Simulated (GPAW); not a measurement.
# Magnetic state of CaSi3Ir from several starts, part 2 of 2

Does CaSi3Ir prefer parallel or opposed moments, or none?

GPAW 26.7.0; PBE; plane waves with GPAW's PAW setups, scalar-relativistic.

So far. Step 2 (Order 1, typed as ferro +): After 13 cycles the seed has died away: no moment is left.

**3. Start 2: antiferro q=(0,1/2,0) +-**

Another pattern of signs weighs the neighbour shells otherwise.

The cell is doubled to 10 atoms to hold this order. Its mesh is chosen so that both cells sample the same points.

order2.py

```python
import json
import numpy as np
from ase import Atoms
from ase.parallel import paropen, parprint
from gpaw import GPAW

atoms = Atoms(['Ca', 'Ca', 'Si', 'Si', 'Si', 'Si', 'Si', 'Si', 'Ir', 'Ir'],
    cell=[[-2.0945033, 2.0945033, 4.94328244],
         [4.1890066, -4.1890066, 9.88656488],
         [2.0945033, 2.0945033, -4.94328244]],
    scaled_positions=[[0.99997465, 0.49998732, 0.0],
         [0.99997465, 0.99998732, 0.0],
         [0.40895194, 0.20447597, 0.0],
         [0.40895194, 0.70447597, 0.0],
         [0.25904259, 0.3795213, 0.5],
         [0.25904259, 0.8795213, 0.5],
         [0.75904259, 0.1295213, 0.5],
         [0.75904259, 0.6295213, 0.5],
         [0.64711824, 0.32355912, 0.0],
         [0.64711824, 0.82355912, 0.0]],
    pbc=True,
    magmoms=[0.0, 0.0, 0.0, 0.0, 0.0, 0.0, 0.0, 0.0, 1.0, -1.0])
atoms.calc = GPAW(mode={'name': 'pw', 'ecut': 550},
    xc='PBE',
    kpts={'size': (10, 5, 10), 'gamma': True},
    occupations={'name': 'fermi-dirac', 'width': 0.05},
    convergence={'density': 1e-05, 'energy': 1e-05},
    maxiter=200,
    symmetry={'tolerance': 1e-4},
    txt='order2.txt')
e = atoms.get_potential_energy(force_consistent=True)
res = {'free_energy': e, 'energy_sigma0': atoms.get_potential_energy(), 'fermi_energy': atoms.calc.get_fermi_level()}
res['moments'] = atoms.get_magnetic_moments().tolist()
res['total'] = atoms.get_magnetic_moment()
parprint('site moments (muB):', np.round(res['moments'], 3))
parprint(f"total moment: {res['total']:.3f} muB")
parprint(f'free energy: {e:.6f} eV')
atoms.calc.write('order2.gpw')
n = atoms.calc.get_pseudo_density()
up, down = (atoms.calc.get_pseudo_density(spin=i) for i in (0, 1))
np.savez('grids.npz', density=n, spin=up - down)
with paropen('results.json', 'w') as f:
    json.dump(res, f)
```

Run with:

```bash
> OMP_NUM_THREADS=1 mpirun -n 4 gpaw python order2.py > order2.log
```

The log of the run:

```text
site moments (muB): [-0.  0. -0.  0. -0.  0.  0. -0.  0. -0.]
total moment: 0.000 muB
free energy: -61.341380 eV

--- order2.txt ---
Input parameters:
  mode=PW(ecut=550),
  convergence={'density': 1e-05, 'energy': 1e-05},
  kpts=MonkhorstPack(size=(10, 5, 10), gamma=True),
  maxiter=200,
  occupations=Occupations(name='fermi-dirac', width=0.05),
  symmetry=Symmetry(tolerance=0.0001),
  xc=XC(name='PBE')

Diagonalizing LCAO Hamiltonian
Converting LCAO to pw mode

            Ca

        Ca  Ir

            Si
              Si
        Ir       Si

        Si
          Si
              Si

Atoms  # Å, Bohr magnetons
|   | symbol |         x |         y |         z |    initial magnetic moments |
|---|--------|-----------|-----------|-----------|-----------------------------|
| 0 |     Ca | -0.000000 |  0.000000 |  9.886314 | ( 0.0000,  0.0000,  0.0000) |
| 1 |     Ca |  2.094503 | -2.094503 | 14.829597 | ( 0.0000,  0.0000,  0.0000) |
| 2 |     Si | -0.000000 |  0.000000 |  4.043130 | ( 0.0000,  0.0000,  0.0000) |
| 3 |     Si |  2.094503 | -2.094503 |  8.986412 | ( 0.0000,  0.0000,  0.0000) |
| 4 |     Si |  2.094503 | -0.000000 |  2.561041 | ( 0.0000,  0.0000,  0.0000) |
| 5 |     Si |  4.189007 | -2.094503 |  7.504324 | ( 0.0000,  0.0000,  0.0000) |
| 6 |     Si |  0.000000 |  2.094503 |  2.561041 | ( 0.0000,  0.0000,  0.0000) |
| 7 |     Si |  2.094503 | -0.000000 |  7.504324 | ( 0.0000,  0.0000,  0.0000) |
| 8 |     Ir |  0.000000 | -0.000000 |  6.397776 | ( 0.0000,  0.0000,  1.0000) |
| 9 |     Ir |  2.094503 | -2.094503 | 11.341059 | ( 0.0000,  0.0000, -1.0000) |

Unit cell  # Å
| periodic |         x |         y |         z |   lengths |     angles |
|----------|-----------|-----------|-----------|-----------|------------|
|      yes | -2.094503 |  2.094503 |  4.943282 |  5.762806 | 137.375305 |
|      yes |  4.189007 | -4.189007 |  9.886565 | 11.525611 | 137.375305 |
|      yes |  2.094503 |  2.094503 | -4.943282 |  5.762806 |  61.861108 |

Number of symmetries: 1

BZ-sampling:
  Number of BZ points: 500
  Number of IBZ points: 252

  Monkhorst-Pack size: [10, 5, 10]
  Monkhorst-Pack shift: [0.05, 0.0, 0.05]

Plane wave coefficients: 5108
Cutoff: 550.0 eV

Spin-components: 2 (collinear spins)
Bands:           49
Projectors:      52
Spin-degeneracy: 1
Datatype:        complex128

Parallelization:
  kpt:    4
  domain: 1
  band:   1

Density:
  Valence electrons: 74.0
  Components: 2
  Grid points: [32 63 32]
  Charge: 0.0  # |e|

Potential:
  Grid points: [32 63 32]

[... setups left out ...]
Reference energy: -1053309.502637  # eV

eigensolver:
  PPCG
  Converge bands: occupied
  niter=2

density mixing:
  MSR1-Mixer
  Pratt-step length: 0.05
  Maximum mixing coefficient: 0.75
  Old densities: 10
  SVD Regularization: 0.005
  Good broyden scale: 1.0
  Trust region scale: 1.0
  Backstep threshold: 4.0
  History deletion threshold: 6.0
  Fourier metric: weight=20.0, sigma=0.015

occupation numbers:
  Fermi-Dirac:
    width: 0.0500  # eV

poisson solver:
  ecut: 4400.0  # eV

xc functional:
  name: PBE with 2 nearest neighbor stencil

convergence criteria:
- Maximum integral of absolute [dens]ity change: 1e-05 electrons / valence electron
- Maximum [total energy] change in last 3 cyles: 1e-05 eV / valence electron
- Maximum integral of absolute [eigenst]ate change: 4e-08 eV^2 / valence electron
maximum number of iterations: 200

SCF iterations
|iter     |      energy | eigst |  dens |  magmom |
|---------|-------------|-------|-------|---------|
|iter:   1|  -60.507037 | +0.53 |       |  +0.0000|
|iter:   2|  -61.137830 | -0.58 | -1.08 |  +0.0000|
|iter:   3|  -61.358980 | -1.65 | -1.13 |  +0.0000|
|iter:   4|  -61.425894 | -2.14 | -1.32 |  +0.0000|
|iter:   5|  -61.386749 | -2.57 | -1.65 |  +0.0000|
|iter:   6|  -61.344392 | -2.56 | -1.84 |  +0.0000|
|iter:   7|  -61.324442 | -2.59 | -2.12 |  -0.0000|
|iter:   8|  -61.324073 | -3.40 | -2.61 |  +0.0000|
|iter:   9|  -61.324366c| -3.92 | -3.01 |  +0.0000|
|iter:  10|  -61.324014c| -4.39 | -3.03 |  +0.0000|
|iter:  11|  -61.324014c| -5.56 | -3.65 |  +0.0000|
|iter:  12|  -61.324008c| -6.19 | -3.91 |  +0.0000|
|iter:  13|  -61.324007c| -7.15 | -4.19 |  +0.0000|
|iter:  14|  -61.324007c| -7.48c| -4.64 |  +0.0000|
|iter:  15|  -61.324007c| -7.62c| -4.88 |  +0.0000|
|iter:  16|  -61.324007c| -8.34c| -5.23c|  +0.0000|

Converged in 16 steps
Energy contributions relative to reference atoms: (reference = -1053309.502637)

Energy contributions:
  Kinetic:          57.639729
  Coulomb:         -43.051552
  Zero:             -1.627748
  External:          0.000000
  Xc:              -74.267063
  Entropy:          -0.034746
  Spinorbit:         0.000000
  ----------------------------
  Free energy:     -61.341380
  Extrapolated:    -61.324007

dipole moment: (-38.139249, -38.139631, 158.047750)  # |e|*Ang

Total magnetic moment: (0.000000, 0.000000, 0.000001)

Local magnetic moments
|        x |        y |         z |
|----------|----------|-----------|
| 0.000000 | 0.000000 | -0.000000 |  # Ca   0
| 0.000000 | 0.000000 |  0.000000 |  # Ca   1
| 0.000000 | 0.000000 | -0.000013 |  # Si   2
| 0.000000 | 0.000000 |  0.000013 |  # Si   3
| 0.000000 | 0.000000 | -0.000015 |  # Si   4
| 0.000000 | 0.000000 |  0.000014 |  # Si   5
| 0.000000 | 0.000000 |  0.000007 |  # Si   6
| 0.000000 | 0.000000 | -0.000007 |  # Si   7
| 0.000000 | 0.000000 |  0.000012 |  # Ir   8
| 0.000000 | 0.000000 | -0.000011 |  # Ir   9

Fermi level: 8.371
Eigenvalues  # (at kpt = [0.000, 0.000, 0.000])
| band index |      eig [eV] | occ [0-1] |      eig [eV] | occ [0-1] |
|------------|---------------|-----------|---------------|-----------|
|          0 |       -40.667 |     1.000 |       -40.667 |     1.000 |
|        ... |               |           |               |           |
|         28 |         5.602 |     1.000 |         5.602 |     1.000 |
|         29 |         5.611 |     1.000 |         5.611 |     1.000 |
|         30 |         5.831 |     1.000 |         5.831 |     1.000 |
|         31 |         6.023 |     1.000 |         6.023 |     1.000 |
|         32 |         6.848 |     1.000 |         6.848 |     1.000 |
|         33 |         7.227 |     1.000 |         7.227 |     1.000 |
|         34 |         7.227 |     1.000 |         7.227 |     1.000 |
|         35 |         7.627 |     1.000 |         7.627 |     1.000 |
|         36 |         8.414 |     0.296 |         8.414 |     0.296 |
|         37 |         8.980 |     0.000 |         8.980 |     0.000 |
|         38 |         8.980 |     0.000 |         8.980 |     0.000 |
|         39 |         9.174 |     0.000 |         9.174 |     0.000 |
|         40 |         9.265 |     0.000 |         9.265 |     0.000 |
|         41 |        10.976 |     0.000 |        10.976 |     0.000 |
|         42 |        11.377 |     0.000 |        11.377 |     0.000 |
|         43 |        11.429 |     0.000 |        11.429 |     0.000 |
|        ... |               |           |               |           |
|         48 |        13.323 |     0.000 |        13.328 |     0.000 |

No gap
No difference between direct/indirect transitions
```

The spin moment in the augmentation sphere vanishes on all atoms.

Numbers from this step:

| Item | Value |
| --- | --- |
| final state | non-magnetic |

It ends in the same state without moments as the first start; the 0.078 meV between them is numerical noise.

**4. Run 3 (no spin polarisation)**

A run without seeds gives the energy of the state without moments.

nospin.py

```python
import json
import numpy as np
from ase import Atoms
from ase.parallel import paropen, parprint
from gpaw import GPAW

atoms = Atoms(['Ca', 'Si', 'Si', 'Si', 'Ir'],
    cell=[[-2.0945033, 2.0945033, 4.94328244],
         [2.0945033, -2.0945033, 4.94328244],
         [2.0945033, 2.0945033, -4.94328244]],
    scaled_positions=[[0.99997465, 0.99997465, 0.0],
         [0.40895194, 0.40895194, 0.0],
         [0.25904259, 0.75904259, 0.5],
         [0.75904259, 0.25904259, 0.5],
         [0.64711824, 0.64711824, 0.0]],
    pbc=True)
atoms.calc = GPAW(mode={'name': 'pw', 'ecut': 550},
    xc='PBE',
    kpts={'size': (10, 10, 10), 'gamma': True},
    occupations={'name': 'fermi-dirac', 'width': 0.05},
    convergence={'density': 1e-05, 'energy': 1e-05},
    maxiter=200,
    symmetry={'tolerance': 1e-4},
    txt='nospin.txt')
e = atoms.get_potential_energy(force_consistent=True)
res = {'free_energy': e, 'energy_sigma0': atoms.get_potential_energy(), 'fermi_energy': atoms.calc.get_fermi_level()}
parprint(f'free energy: {e:.6f} eV')
atoms.calc.write('nospin.gpw')
with paropen('results.json', 'w') as f:
    json.dump(res, f)
```

Run with:

```bash
> OMP_NUM_THREADS=1 mpirun -n 4 gpaw python nospin.py > nospin.log
```

The log of the run:

```text
free energy: -30.670612 eV

--- nospin.txt ---
Input parameters:
  mode=PW(ecut=550),
  convergence={'density': 1e-05, 'energy': 1e-05},
  kpts=MonkhorstPack(size=(10, 10, 10), gamma=True),
  maxiter=200,
  occupations=Occupations(name='fermi-dirac', width=0.05),
  symmetry=Symmetry(tolerance=0.0001),
  xc=XC(name='PBE')

Diagonalizing LCAO Hamiltonian
Converting LCAO to pw mode

       Ca

       Ir

       Si
[...]
|          0 |       -40.667 |     2.000 |
|        ... |               |           |
|         10 |         3.312 |     2.000 |
|         11 |         3.312 |     2.000 |
|         12 |         4.221 |     2.000 |
|         13 |         5.602 |     2.000 |
[...]
|         23 |        12.833 |     0.000 |
|         24 |        12.834 |     0.000 |
|         25 |        13.283 |     0.000 |
|         26 |        14.059 |     0.000 |

No gap
No difference between direct/indirect transitions

[key lines of the parts left out:]
Free energy:     -30.670612
Converged in 12 steps
dipole moment: (-19.069731, -19.069731, 79.023671)  # |e|*Ang
Fermi level: 8.371
```

This step gave:

```
final state : non-magnetic (no spin polarisation)
```

It ends in the same state without moments as the first start; the 1.6e-6 meV between them is numerical noise.

**5. Ranking**

These are free energies at a smearing of 0.05 eV, so its entropy term is in the differences. They are divided by the number of seeded atoms, so that cells of unlike size compare. Wavevectors q in the names are fractions of the reciprocal vectors of the first run's cell.

Orders:

```
                   start   final state  typed order kept  energy over the lowest (meV a seeded atom)  largest site moment (μB)  net moment (μB a primitive cell)  mesh matched
                 ferro +  non-magnetic                no                                     0.07778                         0                                 0           yes
antiferro q=(0,1/2,0) +-  non-magnetic                no                                           0                         0                                 0           yes
    no spin polarisation  non-magnetic                 -                                     0.07778                         0                                 0           yes
```

**6. Results**

* lowest state found: non-magnetic (typed antiferro q=(0,1/2,0) +-)
* largest site moment: 0 μB

In words: The lowest state carries no moment above 0.15 μB, and no start kept one. This is the lowest of 3 finished starts, no proof of the ground state.

[Logs and program files are shortened in this print: banners, set-up blocks, solver, clock and traceback lines can be left out without a mark of their own.]

[Logs are printed without paths, hosts, clocks, repeated set-up lines and the standing remarks that a program may print on its own settings, such as how far it seeks lower states.]

[Hosts, paths, dates, database ids (printed as entryN), source tags and the programs' standing remarks are cut or masked in the printed files.]

[Where a cell is said to come from a database of computed structures, the database is the Materials Project.]
